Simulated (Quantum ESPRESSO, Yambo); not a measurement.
An input for Yambo 5.3.0 (MgF2 (Sellaite)):

```
HF_and_locXC
gw0
dyson
ppa
em1d
rim_cut
RandQpts= 1000000
RandGvec= 1 RL
EXXRLvcs= 76 Ry
VXCRLvcs= 304 Ry
Chimod= "HARTREE"
% BndsRnXp
 1 | 58 |
%
NGsBlkXp= 9 Ry
% LongDrXp
 1 | 1 | 1 |
%
% GbndRnge
 1 | 58 |
%
DysSolver= "n"
ExtendOut
PPAPntXp= 27.21138 eV
% QPkrange
 1 | 1 | 23 | 26 |
%
```

```sh
OMP_NUM_THREADS=2 mpirun -n 4 yambo -F gw2.in -J gw2 -C gw2 > gw2.log
```

The stored states that it reads are on a 4×4×4 mesh. It takes space group P4_2/mnm (No. 136, tetragonal). Conventional cell: a = 4.625 Å, b = 4.625 Å, c = 3.052 Å, α = 90.00°, β = 90.00°, γ = 90.00°. Nearest to Mg lie 6 F at 1.98 to 2.00 Å. Nearest to F lie 3 Mg at 1.98 to 2.00 Å. Farther neighbours and most contacts between anions are not listed.

How long will it take on 4 MPI ranks of Arm Neoverse V2, shared host, and how much memory?

It took 42 s; on shared hardware allow 21 s to 84 s. Peak host memory was 2.8 GiB.

The screening grows as filled bands × empty bands × pairs of k points, times the square of the screening basis for the matrix.

[Paths, hosts, dates, memory and timing lines, banners, echoed tables and standing remarks are left out of the program output.]

[Logs are printed without paths, hosts, clocks, repeated set-up lines and the standing remarks that a program may print on its own settings, such as how far it seeks lower states.]

[Runs of the session that timed out or met a known fault of the program may be left out.]

[Hosts, paths, dates, database ids (printed as entryN), source tags and the programs' standing remarks are cut or masked in the printed files.]

[This study's Quantum ESPRESSO runs used version 7.5.]
